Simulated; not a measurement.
# Decaying states in the gap of LiLuO2, part 2 of 2

Aim: the decay constants that govern tunnelling through LiLuO2.

PBE DFT, plane waves, PAW files (the session's first sound run).

So far, gap on path (eV): step 2 (the bulk crystal and its band edges) 4.31.

## Step 4: Decay over the two-dimensional zone (continued)

Level of this step: PBE DFT, plane waves, PAW files; complex bands by layer matching along the plane's normal.

Slowest decay constant (1/Å; 0 where a channel is open) over k1 and k2. At 2.1600 eV from the Fermi level.

Ten even steps from '_' (0.390) to '@' (0.743):
```
----==++****++==--------==++++++++==----
--==++**@@**++==------==++++++++++==----
==++**@@@@**++========++++++++++++======
++**@@@@@@**++++++++++++++++++++++++++++
++********++++++++++++++****++++++++++++
++++++++++++++++++++==++##++==++++++++++
========++++++++**++--====--++**++++++++
------==++++++**##==::..::==##**++++++==
------==++++++++==..____..==++++++++==--
------==++++==--::______::--==++++==----
----==++++++++==..____..==++++++++==----
--==++++++**##==::..::==##**++++++==----
==++++++++**++--====--++**++++++++======
++++++++++++==++##++==++++++++++++++++++
++++++++++++++****++++++++++++++********
++++++++++++++++++++++++++++++**@@@@@@**
========++++++++++++========++**@@@@**++
------==++++++++++==------==++**@@**++==
------==++++++++==--------==++****++==--
------==++++++==----------==++++++==----
```
Columns: k1 (b1) from -0.5 to 0.45; rows upwards: k2 (b2) from -0.5 to 0.45.

The least value on the mesh is 0.390 Å⁻¹ at +2.16 eV. At that energy the listed points give about 0.390 Å⁻¹ by interpolation, so the mesh holds no clearly slower state.

## Step 5: A repeat with changed settings

This step: PBE DFT, plane waves, PAW files; complex bands by layer matching along the plane's normal; changed: output.transmission.bias = [0.5], scf.max_iter = 80.

This run repeats an earlier one, its twin (the complex run, plane (001)), with two settings changed (scf.max_iter, output.transmission.bias; files written aside). The setting was drawn as a possible misstep, on purpose. Where the input is shown as a difference, that is against the step before, not the twin.

Input file input.yaml:

```yaml
crystal:
  lattice:
    - [3.2738356646, 0.0, 0.0]
    - [1.6369178323, 2.8352248533, 0.0]
    - [0.0, 1.8901499022, 5.0325264744]
  atoms:
    - { symbol: Li, position: [0.0, 0.0, 0.0] }
    - { symbol: Lu, position: [0.5, 0.0, 0.5] }
    - { symbol: O, position: [0.243887, 0.512226, 0.731661] }
    - { symbol: O, position: [0.756113, 0.487774, 0.268339] }
kpoints:
  mp_grid: { grid: [8, 8, 8] }
scf:
  occupations: { method: fixed }
  max_iter: 80
hamiltonian:
  xc: pbe
output:
  eigenvalues: true
  transmission:
    leads: [[0, 0]]
    kpoints: [[0.0, 0.0], [-0.5, -0.5], [-0.1146, -0.0573]]
    e_range: [-1.0, 5.31]
    de: 0.11
    bias: [0.5]
```

Started as:

```
$ dft run input.yaml --threads 2 --pin off --max-ram 4096MiB --backend cpu --events-out ev --progress --plain --runs-dir out
```

Numbers of over 12 decimals in the logs are rounded to 6 here.

The program printed:

```text
Error: YAML parse error: error: line 25 column 5: unknown field `bias`, expected one of leads, temperature, e_range, de, kmesh, mesh_tolerance, kpoints, reduced_basis
  --> <input>:25:5
   |
23 |     e_range: [-1.0, 5.31]
24 |     de: 0.11
25 |     bias: [0.5]
   |     ^ unknown field `bias`, expected one of leads, temperature, e_range, de, kmesh, mesh_tolerance, kpoints, reduced_basis
```

It took 0.04 s on 2 threads of Arm Neoverse N1, shared host; peak memory 0.04 GiB.

The input was rejected at the start.

The program's message: “Error: YAML parse error: error: line 25 column 5: unknown field `bias`, expected one of leads, temperature, e_range, de, kmesh, mesh_tolerance, kpoints, reduced_basis”

The change that led to it: output.transmission.bias = [0.5].

## Step 6: A repeat with changed settings

This step: PBE DFT, plane waves, PAW files; complex bands by layer matching along the plane's normal; changed: magnetization = {"spin_polarized": true, "initial_magnetization": 1}, scf.max_iter = 75.

This run repeats an earlier one, its twin (the complex run, plane (001)), with three settings changed (scf.max_iter, magnetization.spin_polarized, magnetization.initial_magnetization; files written aside). The setting was drawn as a possible misstep, on purpose. Where the input is shown as a difference, that is against the step before, not the twin.

Changes to input.yaml since step 5:

```diff
@@ -14,3 +14,3 @@
   occupations: { method: fixed }
-  max_iter: 80
+  max_iter: 75
 hamiltonian:
@@ -24,2 +24,4 @@
     de: 0.11
-    bias: [0.5]
+magnetization:
+  spin_polarized: true
+  initial_magnetization: 1
```

The program printed:

```text
Error: inconsistent input (scf.occupations.method, magnetization): a σ = 0 step fill (method: fixed, or a smearing width below the step floor) with no hard lock on the total moment puts the same N_el/2 bands in each spin channel, which gives a total moment of zero, but the starting moments sum to +1.0000 μB; make the starting moments (crystal.atoms[].spin / magnetization.per_species / magnetization.initial_magnetization) sum to zero, or set magnetization.spin_locking.lock_magnetization: hard with an even integer magnetization.initial_magnetization, or use a smearing method with a finite width, such as fermi_dirac
```

The job ended after 0.14 s (2 threads; peak memory 0.08 GiB).

The input was rejected at the start.

The program's message: “Error: inconsistent input (scf.occupations.method, magnetization): a σ = 0 step fill (method: fixed, or a smearing width below the step floor) with no hard lock on the total moment puts the same N_el/ …”

The change that led to it: magnetization.

## Step 7: Summary of results

```
band gap                                         : 4.31 eV
least decay constant at mid-gap, normal to (001) : 0.390 Å⁻¹
least decay constant on a mesh, normal to (001)  : 0.390 Å⁻¹
```

With PBE, the slowest decay at the wavevectors tried is κ = 0.390 Å⁻¹, normal to (001). Through such a film the transmission near mid-gap falls as exp(−2κd), a factor of ten every 2.9 Å. A free electron under a barrier of half the gap would need a mass of 0.27 mₑ to decay at this rate. A semilocal functional narrows gaps, so real decay constants are likely larger.

[Logs are printed without paths, hosts, clocks, repeated set-up lines and the standing remarks that a program may print on its own settings, such as how far it seeks lower states.]

[Hosts, paths, dates, database ids (printed as entryN), source tags and the programs' standing remarks are cut or masked in the printed files.]
